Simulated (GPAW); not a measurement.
## Y L₃-edge XANES of YN (P6_3/mmc)

Aim: the near-edge shape at the Y L₃ edge of YN (P6_3/mmc), and what the core hole does to it.

Program: GPAW 26.7.0. Level of theory: X-ray absorption from dipole matrix elements to empty bands, plane-wave PAW LDA. Results are calculated unless marked as measured.

Most raw output is cut from this account.

**1. The starting structure**

It takes space group P6_3/mmc (No. 194, hexagonal). Conventional cell: a = 4.040 Å, b = 4.040 Å, c = 4.930 Å, α = 90.00°, β = 90.00°, γ = 120.00°. Y has 5 N at 2.33 to 2.46 Å nearest. Nearest to N lie 5 Y at 2.33 to 2.46 Å. Farther neighbours and most contacts between anions are not listed.

**2. Ground state of the crystal**

The ground state comes first: it tells whether the system has a gap, which decides how the excited electron is treated.

scf.py

```python
import numpy as np
from ase import Atoms
from ase.parallel import parprint, paropen
from gpaw import GPAW, PW, FermiDirac, Mixer, MixerDif, setup_paths
from gpaw.test import gen
setup_paths.insert(0, '.')
gen('Y', name='nch2p', xcname='LDA', corehole=(2, 1, 0), write_xml=True)
from gpaw.mpi import world
world.barrier()

atoms = Atoms('Y2N2',
    cell=[[4.03987041, 0, 0],
     [-2.01993521, 3.49863041, 0],
     [0, 0, 4.929834]],
    scaled_positions=[[0.66666667, 0.33333333, 0.25],
     [0.33333333, 0.66666667, 0.75],
     [0.66666667, 0.33333333, 0.75],
     [0.33333333, 0.66666667, 0.25]],
    pbc=True)
atoms.calc = calc = GPAW(legacy_gpaw=True, mode=PW(500, force_complex_dtype=True), xc='LDA', setups={0: 'nch2p'},
    kpts={'size': (7, 7, 5), 'gamma': True}, occupations=FermiDirac(0.05),
    charge=0, mixer=Mixer(0.1, 5, 50), maxiter=150,
    convergence={'density': 0.0001, 'eigenstates': 1e-6}, txt='scf.txt')
energy = atoms.get_potential_energy() + calc.get_reference_energy()
ef = calc.get_fermi_level()
out = dict(energy=energy, fermi=ef, forces=atoms.get_forces().tolist())
parprint(f'all-electron energy {energy:.4f} eV, Fermi level {ef:.4f} eV')
ev = np.array([[calc.get_eigenvalues(k, s) for k in range(len(calc.get_ibz_k_points()))] for s in range(calc.get_number_of_spins())])
out['homo'], out['lumo'], out['counts'] = ev[ev < ef].max(), ev[ev > ef].min(), sorted(set((ev < ef).sum((0, 2)).tolist()))
out['filled'] = (ev[:, 0] < ef).sum(1).tolist()
import json
with paropen('out.json', 'w') as f:
    json.dump(out, f)
```

Command:

```bash
$ OMP_NUM_THREADS=1 mpirun -n 4 gpaw python scf.py
```

Wall time 22 s (4 MPI ranks of Intel Xeon 6975P-C (Granite Rapids), shared host); peak memory 0.22 GiB.

The mesh shows a gap of 0.76 eV, so the hole is first treated in a charged cell, without the excited electron.

**3. Spectrum without a core hole, Y atom 1**

Without a hole the spectrum is the empty density of states of the right symmetry on the absorber, weighted by matrix elements. It needs only the small cell and serves as the baseline. The data set with a hole of occupation 0 only carries the core orbital.

The absorber has 3 N at 2.33 Å and 2 N at 2.46 Å (distorted trigonal bipyramidal, site symmetry -6m2).

xas.py

```python
import numpy as np
from ase import Atoms
from ase.parallel import parprint, paropen
from gpaw import GPAW, PW, FermiDirac, Mixer, MixerDif, setup_paths
from gpaw.test import gen
setup_paths.insert(0, '.')
gen('Y', name='nch2p', xcname='LDA', corehole=(2, 1, 0), write_xml=True)
from gpaw.mpi import world
world.barrier()

atoms = Atoms('Y2N2',
    cell=[[4.03987041, 0, 0],
     [-2.01993521, 3.49863041, 0],
     [0, 0, 4.929834]],
    scaled_positions=[[0.66666667, 0.33333333, 0.25],
     [0.33333333, 0.66666667, 0.75],
     [0.66666667, 0.33333333, 0.75],
     [0.33333333, 0.66666667, 0.25]],
    pbc=True)
atoms.calc = calc = GPAW(legacy_gpaw=True, mode=PW(500, force_complex_dtype=True), xc='LDA', setups={0: 'nch2p'},
    kpts={'size': (7, 7, 5), 'gamma': True}, occupations=FermiDirac(0.02),
    charge=0, mixer=Mixer(0.1, 5, 50), maxiter=150,
    convergence={'density': 0.0001, 'eigenstates': 1e-6}, txt='scf.txt')
energy = atoms.get_potential_energy() + calc.get_reference_energy()
ef = calc.get_fermi_level()
out = dict(energy=energy, fermi=ef, forces=atoms.get_forces().tolist())
parprint(f'all-electron energy {energy:.4f} eV, Fermi level {ef:.4f} eV')
ev = np.array([[calc.get_eigenvalues(k, s) for k in range(len(calc.get_ibz_k_points()))] for s in range(calc.get_number_of_spins())])
out['homo'], out['lumo'], out['counts'] = ev[ev < ef].max(), ev[ev > ef].min(), sorted(set((ev < ef).sum((0, 2)).tolist()))
out['filled'] = (ev[:, 0] < ef).sum(1).tolist()

from ase.units import Ha
from gpaw.xas import dipole_matrix_elements
nb = int(calc.get_number_of_electrons() / 2) + 55
top, nb = nb, nb + 8 + nb // 12
nscf = calc.fixed_density(kpts={'size': (5, 5, 4), 'gamma': True}, nbands=nb,
    convergence={'bands': top, 'eigenstates': 5e-3}, maxiter=60, txt='nscf.txt')
cell = atoms.cell.array
ops = [cell.T @ U.T @ np.linalg.inv(cell.T) for U in nscf.wfs.kd.symmetry.op_scc]
filled = [16]  # bands filled in the ground state, by spin
E = np.arange(-25, 34, 0.1)
fwhm = np.interp(E, [4, 25], [1.5, 3.5])
Y, X, zero, highest = 0, 0, 1e9, 1e9
for spin in range(nscf.get_number_of_spins()):
    wfs = nscf.wfs
    mine = wfs.bd.get_slice()  # this rank's bands
    A = dipole_matrix_elements(wfs.setups[0])
    eps = np.zeros((wfs.kd.nibzkpts, nb))
    d = np.zeros((3, A.shape[1], wfs.kd.nibzkpts, nb), complex)
    for kpt in wfs.kpt_u:
        if kpt.s == spin and 0 in kpt.P_ani:
            eps[kpt.k, mine] = kpt.eps_n * Ha
            d[:, :, kpt.k, mine] = (kpt.weight * wfs.nspins / 2) ** 0.5 * np.inner(A, kpt.P_ani[0])
    world.sum(eps)
    world.sum(d)
    T = np.einsum('amkn,bmkn->abkn', d, d.conj()).real
    T = sum(np.einsum('ai,ijkn,bj->abkn', R, T, R) for R in ops) / len(ops)
    empty = np.ones_like(eps, bool) & (np.arange(nb) >= filled[spin])
    zero, highest = min(zero, eps[empty].min()), min(highest, eps[:, top - 1].min())
    lines = [(eps, T, empty)] if spin == 0 else lines + [(eps, T, empty)]
for eps, T, empty in lines:
    f = np.einsum('aakn->akn', T).reshape(3, -1)
    x = eps.ravel() - zero
    w = np.interp(x, E, fwhm) / 2.35482
    g = np.exp(-0.5 * ((E[:, None] - x) / w) ** 2) / (w * (2 * np.pi) ** 0.5)
    Y = Y + (f * empty.ravel()) @ g.T
    X = X + (f * ~empty.ravel()) @ g.T
out.update(E=E.round(2).tolist(), xas=Y.tolist(), xes=X.tolist(), zero=zero, valid=highest - zero, nk=len(eps), nb=nb)
for i in range(0, len(E), 10):
    parprint(f'{E[i]:7.2f}', *(f'{v:10.3e}' for v in Y[:, i]))
import json
with paropen('out.json', 'w') as f:
    json.dump(out, f)
```

Command:

```bash
$ OMP_NUM_THREADS=1 mpirun -n 4 gpaw python xas.py
```

Run time: 27 s. Hardware: 4 MPI ranks; peak memory 0.32 GiB.

The Y L₃ spectrum, Y atom 1, no core hole (energy from the lowest empty level; intensity scaled to a mean of 1 over the first 20 eV; polarised curves are means over the symmetry-equivalent atoms):

| E (eV) | isotropic | ε ⊥ c | ε ∥ c |
| --- | --- | --- | --- |
| -2.0 | 0.00 | 0.00 | 0.00 |
| -1.0 | 0.01 | 0.01 | 0.02 |
| 0.0 | 0.10 | 0.09 | 0.12 |
| 1.0 | 0.38 | 0.38 | 0.38 |
| 2.0 | 0.66 | 0.65 | 0.70 |
| 3.0 | 0.72 | 0.68 | 0.80 |
| 4.0 | 1.46 | 1.44 | 1.50 |
| 5.0 | 2.71 | 2.80 | 2.54 |
| 6.0 | 3.21 | 3.36 | 2.91 |
| 7.0 | 1.99 | 1.99 | 1.99 |
| 8.0 | 0.98 | 0.83 | 1.30 |
| 9.0 | 0.87 | 0.68 | 1.25 |
| 10.0 | 0.69 | 0.66 | 0.74 |
| 11.0 | 0.72 | 0.80 | 0.57 |
| 12.0 | 0.75 | 0.86 | 0.51 |
| 13.0 | 0.73 | 0.84 | 0.52 |
| 14.0 | 0.72 | 0.78 | 0.60 |
| 15.0 | 0.63 | 0.63 | 0.62 |
| 16.0 | 0.53 | 0.51 | 0.58 |
| 17.0 | 0.52 | 0.51 | 0.55 |
| 18.0 | 0.58 | 0.57 | 0.59 |
| 19.0 | 0.63 | 0.62 | 0.67 |
| 20.0 | 0.62 | 0.58 | 0.70 |
| 21.0 | 0.54 | 0.49 | 0.64 |
| 22.0 | 0.44 | 0.40 | 0.54 |
| 23.0 | 0.40 | 0.36 | 0.47 |
| 24.0 | 0.43 | 0.40 | 0.47 |
| 25.0 | 0.48 | 0.47 | 0.49 |
| 26.0 | 0.52 | 0.54 | 0.49 |
| 27.0 | 0.55 | 0.59 | 0.48 |
| 28.0 | 0.59 | 0.64 | 0.49 |
| 29.0 | 0.63 | 0.67 | 0.54 |
| 30.0 | 0.67 | 0.69 | 0.63 |
| 31.0 | 0.72 | 0.71 | 0.74 |
| 32.0 | 0.77 | 0.75 | 0.81 |

Main maxima below 30 eV (height): 5.8 eV (3.25), 11.8 eV (0.75) and 19.4 eV (0.64). At an L edge the dipole rule selects empty d (and weakly s) states on the absorber, and the strong line at the onset measures the empty part of its d band.

The same matrix elements for filled bands give the Y L₃ emission of Y atom 1 (ground-state approximation; energy from the lowest empty level, largest value 1):

| E (eV) | emission |
| --- | --- |
| -24.00 | 0.00 |
| -23.25 | 0.00 |
| -22.50 | 0.00 |
| -21.75 | 0.00 |
| -21.00 | 0.00 |
| -20.25 | 0.00 |
| -19.50 | 0.00 |
| -18.75 | 0.00 |
| -18.00 | 0.00 |
| -17.25 | 0.00 |
| -16.50 | 0.00 |
| -15.75 | 0.00 |
| -15.00 | 0.00 |
| -14.25 | 0.00 |
| -13.50 | 0.03 |
| -12.75 | 0.07 |
| -12.00 | 0.05 |
| -11.25 | 0.01 |
| -10.50 | 0.00 |
| -9.75 | 0.00 |
| -9.00 | 0.00 |
| -8.25 | 0.00 |
| -7.50 | 0.00 |
| -6.75 | 0.00 |
| -6.00 | 0.00 |
| -5.25 | 0.03 |
| -4.50 | 0.19 |
| -3.75 | 0.56 |
| -3.00 | 0.94 |
| -2.25 | 0.88 |
| -1.50 | 0.36 |
| -0.75 | 0.06 |
| 0.00 | 0.00 |
| 0.75 | 0.00 |
| 1.50 | 0.00 |
| 2.25 | 0.00 |
| 3.00 | 0.00 |

Emission maxima: -12.6 eV (0.07) and -2.6 eV (1.00).

**4. Reference energy of the supercell**

The photon energy needs a difference of total energies, so the cell and mesh of the coming hole run are first run without a hole.

scf.py: that of step 2 with these lines changed.

```diff
@@ -10,13 +10,21 @@
 
-atoms = Atoms('Y2N2',
-    cell=[[4.03987041, 0, 0],
-     [-2.01993521, 3.49863041, 0],
-     [0, 0, 4.929834]],
-    scaled_positions=[[0.66666667, 0.33333333, 0.25],
-     [0.33333333, 0.66666667, 0.75],
-     [0.66666667, 0.33333333, 0.75],
-     [0.33333333, 0.66666667, 0.25]],
+atoms = Atoms('Y6N6',
+    cell=[[4.03987041, 0, 4.929834],
+     [-2.01993521, 3.49863041, 4.929834],
+     [-2.01993521, -3.49863041, 4.929834]],
+    scaled_positions=[[0.41666667, 0.08333333, 0.75],
+     [0.75, 0.41666667, 0.08333333],
+     [0.08333333, 0.75, 0.41666667],
+     [0.25, 0.58333333, 0.91666667],
+     [0.58333333, 0.91666667, 0.25],
+     [0.91666667, 0.25, 0.58333333],
+     [0.58333333, 0.25, 0.91666667],
+     [0.91666667, 0.58333333, 0.25],
+     [0.25, 0.91666667, 0.58333333],
+     [0.08333333, 0.41666667, 0.75],
+     [0.41666667, 0.75, 0.08333333],
+     [0.75, 0.08333333, 0.41666667]],
     pbc=True)
 atoms.calc = calc = GPAW(legacy_gpaw=True, mode=PW(500, force_complex_dtype=True), xc='LDA', setups={0: 'nch2p'},
-    kpts={'size': (7, 7, 5), 'gamma': True}, occupations=FermiDirac(0.05),
+    kpts={'size': (3, 3, 3), 'gamma': True}, occupations=FermiDirac(0.02),
     charge=0, mixer=Mixer(0.1, 5, 50), maxiter=150,
```

Command:

```bash
$ OMP_NUM_THREADS=1 mpirun -n 4 gpaw python scf.py
```

Run time: 26 s. Hardware: 4 MPI ranks; peak memory 0.32 GiB; 1.7 min of CPU time.

Reference energy: -560856.556 eV with the cores included.

**5. Spectrum with FCH, Y atom 1**

The holes are 6.4 Å apart. In GPAW the data set carries the hole's charge, so charge=0 means a charged cell and charge=-1 a neutral one. The excited electron is left out and a uniform background balances the charge. After the field has converged, empty bands are computed with the density fixed and the dipole matrix elements are summed.

xas.py: that of step 3 with these lines changed.

```diff
@@ -6,3 +6,3 @@
 setup_paths.insert(0, '.')
-gen('Y', name='nch2p', xcname='LDA', corehole=(2, 1, 0), write_xml=True)
+gen('Y', name='fch2p', xcname='LDA', corehole=(2, 1, 1), write_xml=True)
 from gpaw.mpi import world
@@ -10,13 +10,21 @@
 
-atoms = Atoms('Y2N2',
-    cell=[[4.03987041, 0, 0],
-     [-2.01993521, 3.49863041, 0],
-     [0, 0, 4.929834]],
-    scaled_positions=[[0.66666667, 0.33333333, 0.25],
-     [0.33333333, 0.66666667, 0.75],
-     [0.66666667, 0.33333333, 0.75],
-     [0.33333333, 0.66666667, 0.25]],
+atoms = Atoms('Y6N6',
+    cell=[[4.03987041, 0, 4.929834],
+     [-2.01993521, 3.49863041, 4.929834],
+     [-2.01993521, -3.49863041, 4.929834]],
+    scaled_positions=[[0.41666667, 0.08333333, 0.75],
+     [0.75, 0.41666667, 0.08333333],
+     [0.08333333, 0.75, 0.41666667],
+     [0.25, 0.58333333, 0.91666667],
+     [0.58333333, 0.91666667, 0.25],
+     [0.91666667, 0.25, 0.58333333],
+     [0.58333333, 0.25, 0.91666667],
+     [0.91666667, 0.58333333, 0.25],
+     [0.25, 0.91666667, 0.58333333],
+     [0.08333333, 0.41666667, 0.75],
+     [0.41666667, 0.75, 0.08333333],
+     [0.75, 0.08333333, 0.41666667]],
     pbc=True)
-atoms.calc = calc = GPAW(legacy_gpaw=True, mode=PW(500, force_complex_dtype=True), xc='LDA', setups={0: 'nch2p'},
-    kpts={'size': (7, 7, 5), 'gamma': True}, occupations=FermiDirac(0.02),
+atoms.calc = calc = GPAW(legacy_gpaw=True, mode=PW(500, force_complex_dtype=True), xc='LDA', setups={0: 'fch2p'},
+    kpts={'size': (3, 3, 3), 'gamma': True}, occupations=FermiDirac(0.02),
     charge=0, mixer=Mixer(0.1, 5, 50), maxiter=150,
@@ -33,5 +41,5 @@
 from gpaw.xas import dipole_matrix_elements
-nb = int(calc.get_number_of_electrons() / 2) + 55
+nb = int(calc.get_number_of_electrons() / 2) + 157
 top, nb = nb, nb + 8 + nb // 12
-nscf = calc.fixed_density(kpts={'size': (5, 5, 4), 'gamma': True}, nbands=nb,
+nscf = calc.fixed_density(kpts={'size': (4, 4, 4), 'gamma': True}, nbands=nb,
     convergence={'bands': top, 'eigenstates': 5e-3}, maxiter=60, txt='nscf.txt')
@@ -39,4 +47,4 @@
 ops = [cell.T @ U.T @ np.linalg.inv(cell.T) for U in nscf.wfs.kd.symmetry.op_scc]
-filled = [16]  # bands filled in the ground state, by spin
-E = np.arange(-25, 34, 0.1)
+filled = [48]  # bands filled in the ground state, by spin
+E = np.arange(-6, 34, 0.1)
 fwhm = np.interp(E, [4, 25], [1.5, 3.5])
```

Command:

```bash
$ OMP_NUM_THREADS=1 mpirun -n 4 gpaw python xas.py
```

Wall time 2.9 min (4 MPI ranks); peak memory 0.65 GiB; 12 min of CPU time.

The Y L₃ spectrum, Y atom 1, full core hole (charged cell) (energy from the lowest empty level; intensity scaled to a mean of 1 over the first 20 eV; polarised curves are means over the symmetry-equivalent atoms):

| E (eV) | isotropic | ε ⊥ c | ε ∥ c |
| --- | --- | --- | --- |
| -2.00 | 0.00 | 0.00 | 0.00 |
| -1.25 | 0.01 | 0.01 | 0.02 |
| -0.50 | 0.15 | 0.13 | 0.20 |
| 0.25 | 0.78 | 0.70 | 0.94 |
| 1.00 | 1.90 | 1.84 | 2.02 |
| 1.75 | 2.37 | 2.45 | 2.21 |
| 2.50 | 2.22 | 2.36 | 1.93 |
| 3.25 | 2.86 | 3.01 | 2.57 |
| 4.00 | 3.62 | 3.55 | 3.76 |
| 4.75 | 2.63 | 2.51 | 2.86 |
| 5.50 | 1.36 | 1.34 | 1.40 |
| 6.25 | 0.80 | 0.77 | 0.87 |
| 7.00 | 0.49 | 0.45 | 0.57 |
| 7.75 | 0.34 | 0.30 | 0.41 |
| 8.50 | 0.31 | 0.28 | 0.37 |
| 9.25 | 0.34 | 0.34 | 0.33 |
| 10.00 | 0.42 | 0.46 | 0.33 |
| 10.75 | 0.52 | 0.59 | 0.37 |
| 11.50 | 0.56 | 0.64 | 0.40 |
| 12.25 | 0.54 | 0.61 | 0.41 |
| 13.00 | 0.51 | 0.55 | 0.43 |
| 13.75 | 0.49 | 0.51 | 0.46 |
| 14.50 | 0.47 | 0.46 | 0.48 |
| 15.25 | 0.44 | 0.41 | 0.49 |
| 16.00 | 0.41 | 0.38 | 0.48 |
| 16.75 | 0.41 | 0.38 | 0.46 |
| 17.50 | 0.44 | 0.42 | 0.47 |
| 18.25 | 0.48 | 0.47 | 0.51 |
| 19.00 | 0.51 | 0.49 | 0.56 |
| 19.75 | 0.51 | 0.48 | 0.57 |
| 20.50 | 0.46 | 0.43 | 0.53 |
| 21.25 | 0.40 | 0.37 | 0.47 |
| 22.00 | 0.35 | 0.32 | 0.40 |
| 22.75 | 0.33 | 0.31 | 0.37 |
| 23.50 | 0.35 | 0.33 | 0.38 |
| 24.25 | 0.38 | 0.38 | 0.40 |
| 25.00 | 0.43 | 0.44 | 0.42 |
| 25.75 | 0.47 | 0.49 | 0.43 |
| 26.50 | 0.51 | 0.55 | 0.44 |
| 27.25 | 0.55 | 0.59 | 0.45 |
| 28.00 | 0.58 | 0.63 | 0.49 |
| 28.75 | 0.61 | 0.65 | 0.55 |
| 29.50 | 0.64 | 0.65 | 0.62 |
| 30.25 | 0.65 | 0.64 | 0.68 |
| 31.00 | 0.66 | 0.63 | 0.71 |
| 31.75 | 0.65 | 0.62 | 0.71 |

Main maxima below 30 eV (height): 1.6 eV (2.37), 4.0 eV (3.62), 11.6 eV (0.56) and 19.2 eV (0.52). 

**6. Excitation energy, Y atom 1**

With the excited electron kept in the cell the system stays neutral, and the energy difference is an excitation energy by itself. In a small cell that electron takes up a good share of the lowest empty band, or all of one, which shifts the value from the true onset.

Changed against the first core-hole run: core hole to XCH, with the smearing that suits a partly filled band.

scf.py: that of step 4 with these lines changed.

```diff
@@ -6,3 +6,3 @@
 setup_paths.insert(0, '.')
-gen('Y', name='nch2p', xcname='LDA', corehole=(2, 1, 0), write_xml=True)
+gen('Y', name='fch2p', xcname='LDA', corehole=(2, 1, 1), write_xml=True)
 from gpaw.mpi import world
@@ -27,5 +27,5 @@
     pbc=True)
-atoms.calc = calc = GPAW(legacy_gpaw=True, mode=PW(500, force_complex_dtype=True), xc='LDA', setups={0: 'nch2p'},
-    kpts={'size': (3, 3, 3), 'gamma': True}, occupations=FermiDirac(0.02),
-    charge=0, mixer=Mixer(0.1, 5, 50), maxiter=150,
+atoms.calc = calc = GPAW(legacy_gpaw=True, mode=PW(500, force_complex_dtype=True), xc='LDA', setups={0: 'fch2p'},
+    kpts={'size': (3, 3, 3), 'gamma': True}, occupations=FermiDirac(0.04),
+    charge=-1, mixer=Mixer(0.1, 5, 50), maxiter=150,
     convergence={'density': 0.0001, 'eigenstates': 1e-6}, txt='scf.txt')
```

Command:

```bash
$ OMP_NUM_THREADS=1 mpirun -n 4 gpaw python scf.py
```

Elapsed: 28 s, on 4 MPI ranks; peak memory 0.32 GiB.

**7. Cell without a hole, the energy reference**

The cell and mesh change for the next run, so it gets a reference energy of its own.

scf.py

```python
import numpy as np
from ase import Atoms
from ase.parallel import parprint, paropen
from gpaw import GPAW, PW, FermiDirac, Mixer, MixerDif, setup_paths
from gpaw.test import gen
setup_paths.insert(0, '.')
gen('Y', name='nch2p', xcname='LDA', corehole=(2, 1, 0), write_xml=True)
from gpaw.mpi import world
world.barrier()

atoms = Atoms('Y2N2',
    cell=[[4.03987041, 0, 0],
     [-2.01993521, 3.49863041, 0],
     [0, 0, 4.929834]],
    scaled_positions=[[0.66666667, 0.33333333, 0.25],
     [0.33333333, 0.66666667, 0.75],
     [0.66666667, 0.33333333, 0.75],
     [0.33333333, 0.66666667, 0.25]],
    pbc=True)
atoms.calc = calc = GPAW(legacy_gpaw=True, mode=PW(500, force_complex_dtype=True), xc='LDA', setups={0: 'nch2p'},
    kpts={'size': (5, 5, 4), 'gamma': True}, occupations=FermiDirac(0.02),
    charge=0, mixer=Mixer(0.1, 5, 50), maxiter=150,
    convergence={'density': 0.0001, 'eigenstates': 1e-6}, txt='scf.txt')
energy = atoms.get_potential_energy() + calc.get_reference_energy()
ef = calc.get_fermi_level()
out = dict(energy=energy, fermi=ef, forces=atoms.get_forces().tolist())
parprint(f'all-electron energy {energy:.4f} eV, Fermi level {ef:.4f} eV')
ev = np.array([[calc.get_eigenvalues(k, s) for k in range(len(calc.get_ibz_k_points()))] for s in range(calc.get_number_of_spins())])
out['homo'], out['lumo'], out['counts'] = ev[ev < ef].max(), ev[ev > ef].min(), sorted(set((ev < ef).sum((0, 2)).tolist()))
out['filled'] = (ev[:, 0] < ef).sum(1).tolist()
import json
with paropen('out.json', 'w') as f:
    json.dump(out, f)
```

Elapsed: 9.4 s, on 4 MPI ranks; peak memory 0.2 GiB; 37 s of CPU time.

(Part 1 of 2 ends here.)

[Logs are printed without paths, hosts, clocks, repeated set-up lines and the standing remarks that a program may print on its own settings, such as how far it seeks lower states.]

[Hosts, paths, dates, database ids (printed as entryN), source tags and the programs' standing remarks are cut or masked in the printed files.]

[Lists of maxima count a maximum above −3 eV only where it reaches 4 % of the highest in the window and stands out from its surroundings by 2 % of it (1.5 % where it reaches 55 %); shoulders and weaker maxima are passed over, and of the rest the first, up to two pre-edge ones and the few strongest are named.]
